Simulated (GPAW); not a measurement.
# Cost against accuracy in the optics of CdO (Monteponite)

How far do the settings move the optical read-outs of CdO (Monteponite)?

Method: DFT, LDA, plane-wave PAW (GPAW data sets), scalar-relativistic, RPA, optical limit, in GPAW 26.7.0.

Report form: the programs' logs are mostly left out.

## 1. Starting point

The structure is cubic, space group Fm-3m (No. 225). Conventional cell: a = 4.699 Å, b = 4.699 Å, c = 4.699 Å, α = 90.00°, β = 90.00°, γ = 90.00°. Nearest to Cd lie 6 O at 2.35 Å. Nearest to O lie 6 Cd at 2.35 Å. Farther neighbours and most contacts between anions are not listed.

## 2. Ground state

The self-consistent density comes first; it also tells whether there is a gap, which decides the occupations and the need for a Drude term.

This step: DFT, LDA, plane-wave PAW (GPAW data sets), scalar-relativistic, ground state (GPAW 26.7.0).

The input, gs.py:

```python
from ase import Atoms
from ase.dft.bandgap import bandgap
from gpaw import GPAW, PW, FermiDirac

atoms = Atoms(['Cd', 'O'],
              cell=[[0.000000000000, 2.349500000000, 2.349500000000],
                    [2.349500000000, 0.000000000000, 2.349500000000],
                    [2.349500000000, 2.349500000000, 0.000000000000]],
              scaled_positions=[[0.000000000000, 0.000000000000, 0.000000000000],
                                [0.500000000000, 0.500000000000, 0.500000000000]],
              pbc=[True, True, True])
atoms.calc = GPAW(mode=PW(500), xc='LDA', kpts={'size': (8, 8, 8), 'gamma': True},
                  occupations=FermiDirac(0.05), maxiter=150, txt='gs.txt')
print('energy (eV)', atoms.get_potential_energy())
print('Fermi level (eV)', atoms.calc.get_fermi_level())
print('valence electrons', atoms.calc.get_number_of_electrons())
print('gap (eV)', bandgap(atoms.calc, output=None)[0])
print('direct gap (eV)', bandgap(atoms.calc, direct=True, output=None)[0])
atoms.calc.write('gs.gpw')
```

Started as:

```
> OMP_NUM_THREADS=1 python gs.py
```

The job ended after 7.2 s (1 thread of Arm Neoverse V1, shared host; peak memory 0.13 GiB).

This step gave:

- energy: -9.346 eV
- Fermi energy: 6.180 eV
- electrons: 18

There are states at the Fermi level within the smearing, so the occupations stay smeared and the carriers get a Drude term.

## 3. Bands for the response

At the fixed density, many empty bands are solved on the mesh of the response, since the spectrum sums over them.

This step: DFT, LDA, plane-wave PAW (GPAW data sets), scalar-relativistic, bands at fixed density (GPAW 26.7.0).

The input, nscf.py:

```python
from ase.dft.bandgap import bandgap
from gpaw import GPAW, FermiDirac

calc = GPAW('gs.gpw').fixed_density(kpts={'size': (24, 24, 24), 'gamma': True}, nbands=31, convergence={'bands': 25},
                                    occupations=FermiDirac(0.05), txt='nscf.txt')
print('gap (eV)', bandgap(calc, output=None)[0])
print('direct gap (eV)', bandgap(calc, direct=True, output=None)[0])
print('top band over the Fermi level (eV)', min(calc.get_eigenvalues(kpt=k)[24] for k in range(len(calc.get_ibz_k_points()))) - calc.get_fermi_level())
calc.write('full.gpw', mode='all')
```

Started as:

```
> OMP_NUM_THREADS=1 python nscf.py
```

Run time: 2.9 min. Hardware: 1 thread; peak memory 0.34 GiB.

## 4. Dielectric function, RPA

Local fields let the induced charge screen the field inside the cell, which as a rule lowers ε, most along directions where the density is uneven.

This step: DFT, LDA, plane-wave PAW (GPAW data sets), scalar-relativistic, RPA, optical limit (GPAW 26.7.0).

The input, df.py:

```python
from gpaw.response.df import DielectricFunction

df = DielectricFunction('full.gpw', frequencies={'type': 'nonlinear', 'domega0': 0.03, 'omega2': 8},
                        ecut=50,
                        eta=0.15,
                        nbands=25,
                        rate=0.2,
                        txt='df.txt')
for direction in ['x']:
    df.get_dielectric_function(xc='RPA', direction=direction, filename=f'df_{direction}.csv')
```

Started as:

```
> OMP_NUM_THREADS=1 python df.py
```

Elapsed: 36 s, on 1 thread; peak memory 0.25 GiB.

Read-outs, printed or worked out from the files:

* main peak of the optical conductivity above 1 eV, first axis: 12.71 eV

Im ε, E ∥ x against photon energy; read off at these points:

| photon energy (eV) | Im ε, E ∥ x |
| --- | --- |
| 1.00 | 0.753 |
| 1.50 | 1.45 |
| 2.00 | 2.86 |
| 2.50 | 3.38 |
| 3.00 | 3.75 |
| 3.50 | 4.12 |
| 4.00 | 4.46 |
| 4.20 | 4.99 |
| 4.50 | 4.69 |
| 5.00 | 3.76 |
| 5.50 | 3.35 |
| 6.00 | 4.14 |
| 6.28 | 5.54 |
| 6.50 | 4.90 |
| 7.00 | 3.22 |
| 7.50 | 2.90 |
| 8.00 | 3.41 |
| 8.27 | 3.81 |
| 8.50 | 3.67 |
| 9.00 | 3.04 |
| 9.50 | 2.14 |
| 10.00 | 2.17 |
| 10.50 | 2.68 |
| 11.00 | 2.56 |
| 11.50 | 3.98 |
| 12.00 | 3.64 |
| 12.50 | 3.50 |
| 13.00 | 3.12 |
| 13.50 | 2.27 |
| 14.00 | 1.87 |
| 14.50 | 1.61 |
| 15.00 | 1.28 |
| 15.50 | 1.10 |
| 16.00 | 1.03 |
| 16.50 | 0.953 |
| 17.00 | 0.850 |
| 17.50 | 0.836 |
| 18.00 | 1.04 |
| 18.50 | 1.05 |
| 19.00 | 0.935 |
| 19.50 | 0.712 |

The most distinct maxima of the Im ε, E ∥ x lie at 4.20, 6.28, 8.27 and 11.56 eV, the highest at 6.28 eV.

## 5. Broadening, 0.5 eV

The broadening is typed; it stands in for lifetimes and for the finite mesh, and it sets peak heights.

Edit df.py of step 4 so:

```diff
@@ -4,3 +4,3 @@
                         ecut=50,
-                        eta=0.15,
+                        eta=0.5,
                         nbands=25,
```

Started as:

```
> OMP_NUM_THREADS=1 python df.py
```

Run time: 37 s. Hardware: 1 thread; peak memory 0.25 GiB.

Read-outs, printed or worked out from the files:

| Quantity | Value |
| --- | --- |
| main peak of the optical conductivity above 1 eV, first axis | 12.50 eV |

The runs together. Im ε against photon energy; read off at these points:

```
photon energy (eV)  base run  broadening, 0.5 eV
              1.00     0.753                1.11
              1.50      1.45                1.50
              2.00      2.86                2.30
              2.50      3.38                2.89
              3.00      3.75                3.33
              3.50      4.12                3.69
              4.00      4.46                4.01
              4.20      4.99                4.08
              4.50      4.69                4.03
              5.00      3.76                3.70
              5.50      3.35                3.54
              6.00      4.14                3.91
              6.28      5.54                4.13
              6.50      4.90                4.04
              7.00      3.22                3.42
              7.50      2.90                3.12
              8.00      3.41                3.24
              8.27      3.81                3.30
              8.50      3.67                3.25
              9.00      3.04                2.88
              9.50      2.14                2.47
             10.00      2.17                2.41
             10.50      2.68                2.58
             11.00      2.56                2.79
             11.50      3.98                3.24
             11.79      3.78                3.31
             12.00      3.64                3.29
             12.50      3.50                3.17
             13.00      3.12                2.85
             13.50      2.27                2.32
             14.00      1.87                1.94
             14.50      1.61                1.66
             15.00      1.28                1.39
             15.50      1.10                1.21
             16.00      1.03                1.10
             16.50     0.953                1.01
             17.00     0.850               0.939
             17.50     0.836               0.924
             18.00      1.04               0.977
             18.50      1.05               0.978
             19.00     0.935               0.891
             19.50     0.712               0.758
```

The conductivity's main peak above 1 eV goes from 12.7 to 12.5 eV, at about the same cost with the bands' step included (this step alone took 37 s, against 36 s).

## 6. A changed input

In this try the input is made faulty on purpose, to show what that does.

Edit df.py of step 5 so:

```diff
@@ -3,4 +3,4 @@
 df = DielectricFunction('full.gpw', frequencies={'type': 'nonlinear', 'domega0': 0.03, 'omega2': 8},
-                        ecut=50,
-                        eta=0.5,
+                        ecut=1,
+                        eta=0.15,
                         nbands=25,
```

Started as:

```
> OMP_NUM_THREADS=1 python df.py
```

It took 36 s on 1 thread; peak memory 0.25 GiB.

The run finished. A setting was moved off its sound value on purpose, so it serves as a test and not as the result.

The fault put into the input: a local-field cutoff so low that hardly any G vector is left.

The base run's input doesn't have this fault.

The conductivity's main peak above 1 eV, at 12.7 eV before, now lies at 11.5 eV, at about the same cost with the bands' step included (this step alone took 36 s, against 36 s).

The runs together. The Im ε by photon energy; read off at these points:

| photon energy (eV) | sound run | this run |
| --- | --- | --- |
| 1.00 | 0.753 | 0.752 |
| 1.50 | 1.45 | 1.44 |
| 2.00 | 2.86 | 2.82 |
| 2.50 | 3.38 | 3.33 |
| 3.00 | 3.75 | 3.68 |
| 3.50 | 4.12 | 4.05 |
| 4.00 | 4.46 | 4.40 |
| 4.20 | 4.99 | 4.94 |
| 4.50 | 4.69 | 4.65 |
| 5.00 | 3.76 | 3.77 |
| 5.50 | 3.35 | 3.43 |
| 6.00 | 4.14 | 4.46 |
| 6.23 | 5.53 | 5.88 |
| 6.28 | 5.54 | 5.84 |
| 6.50 | 4.90 | 5.04 |
| 7.00 | 3.22 | 3.30 |
| 7.50 | 2.90 | 3.09 |
| 8.00 | 3.41 | 3.71 |
| 8.27 | 3.81 | 4.04 |
| 8.50 | 3.67 | 3.80 |
| 9.00 | 3.04 | 3.04 |
| 9.50 | 2.14 | 2.27 |
| 10.00 | 2.17 | 2.40 |
| 10.50 | 2.68 | 3.06 |
| 11.00 | 2.56 | 3.01 |
| 11.50 | 3.98 | 4.59 |
| 12.00 | 3.64 | 3.84 |
| 12.50 | 3.50 | 3.56 |
| 13.00 | 3.12 | 2.99 |
| 13.50 | 2.27 | 2.21 |
| 14.00 | 1.87 | 1.90 |
| 14.50 | 1.61 | 1.63 |
| 15.00 | 1.28 | 1.31 |
| 15.50 | 1.10 | 1.14 |
| 16.00 | 1.03 | 1.11 |
| 16.50 | 0.953 | 1.05 |
| 17.00 | 0.850 | 0.942 |
| 17.50 | 0.836 | 0.958 |
| 18.00 | 1.04 | 1.24 |
| 18.50 | 1.05 | 1.12 |
| 19.00 | 0.935 | 0.932 |
| 19.50 | 0.712 | 0.703 |

## 7. Carrier damping, 0.01 eV

The Drude term's damping is changed.

The input, df.py:

```python
from gpaw.response.df import DielectricFunction

df = DielectricFunction('full.gpw', frequencies={'type': 'nonlinear', 'domega0': 0.03, 'omega2': 8},
                        ecut=50,
                        eta=0.15,
                        nbands=25,
                        rate=0.01,
                        txt='df.txt')
for direction in ['x']:
    df.get_dielectric_function(xc='RPA', direction=direction, filename=f'df_{direction}.csv')
```

Started as:

```
> OMP_NUM_THREADS=1 python df.py
```

Elapsed: 37 s, on 1 thread; peak memory 0.25 GiB.

This step gave:

| Item | Value |
| --- | --- |
| main peak of the optical conductivity above 1 eV, first axis | 12.71 eV |

The runs together. The Im ε by photon energy; read off at these points:

```
photon energy (eV)  base run  carrier damping, 0.01 eV
              1.00     0.753                     0.260
              1.50      1.45                      1.30
              2.00      2.86                      2.79
              2.50      3.38                      3.35
              3.00      3.75                      3.73
              3.50      4.12                      4.10
              4.00      4.46                      4.45
              4.20      4.99                      4.98
              4.50      4.69                      4.68
              5.00      3.76                      3.75
              5.50      3.35                      3.34
              6.00      4.14                      4.14
              6.28      5.54                      5.54
              6.50      4.90                      4.90
              7.00      3.22                      3.22
              7.50      2.90                      2.90
              8.00      3.41                      3.41
              8.27      3.81                      3.81
              8.50      3.67                      3.67
              9.00      3.04                      3.04
              9.50      2.14                      2.14
             10.00      2.17                      2.17
             10.50      2.68                      2.68
             11.00      2.56                      2.56
             11.50      3.98                      3.98
             12.00      3.64                      3.64
             12.50      3.50                      3.50
             13.00      3.12                      3.12
             13.50      2.27                      2.27
             14.00      1.87                      1.87
             14.50      1.61                      1.61
             15.00      1.28                      1.28
             15.50      1.10                      1.10
             16.00      1.03                      1.03
             16.50     0.953                     0.953
             17.00     0.850                     0.850
             17.50     0.836                     0.836
             18.00      1.04                      1.04
             18.50      1.05                      1.05
             19.00     0.935                     0.935
             19.50     0.712                     0.712
```

The conductivity's main peak above 1 eV stays at 12.7 eV, at about the same cost with the bands' step included (this step alone took 37 s, against 36 s).

The most distinct maxima of the Im ε (base run) lie at 4.20, 6.28, 8.27 and 11.56 eV, the highest at 6.28 eV.

## 8. Runs side by side

Missteps, static runs and runs along another axis are left out of this table.

Times include the step that made the bands; memory is that of the last step alone.

Times are for 1 thread of Arm Neoverse V1, shared host. The series side by side:

```csv
no.,run,"main peak of the optical conductivity above 1 eV, first axis (eV)",time,memory (GiB)
1,"dielectric function, RPA",12.71,3.5 min,0.25
2,"broadening, 0.5 eV",12.50,3.5 min,0.25
3,"carrier damping, 0.01 eV",12.71,3.6 min,0.25
```

## 9. Results

```yaml
main_peak_of_the_optical_conductivity_above_1_ev_first_axis: 12.7 eV
```

The conductivity's main peak above 1 eV, missteps apart, moves most in “broadening, 0.5 eV” (-2 %). It changes by under 1 % in “carrier damping, 0.01 eV”. The carriers' damping of 0.2 eV is typed, not computed; it shapes the response at the lowest energies. The sum runs over mesh points, so small or evenly spaced maxima can still be ripples of the mesh. In this version of GPAW the matrix elements of the optical limit are incomplete, which can lower ε − 1 by up to a tenth where first-row anions or d states rule, and shift it by more in d metals. GPAW's carrier term has the form −ωp²/(ω + i·rate)², which damps like twice the rate and fails at low energy, so the curves leave the lowest energies out.

[Machine, clock and banner lines and Python warnings are left out of the logs.]

[Logs are printed without paths, hosts, clocks, repeated set-up lines and the standing remarks that a program may print on its own settings, such as how far it seeks lower states.]

[Hosts, paths, dates, database ids (printed as entryN), source tags and the programs' standing remarks are cut or masked in the printed files.]
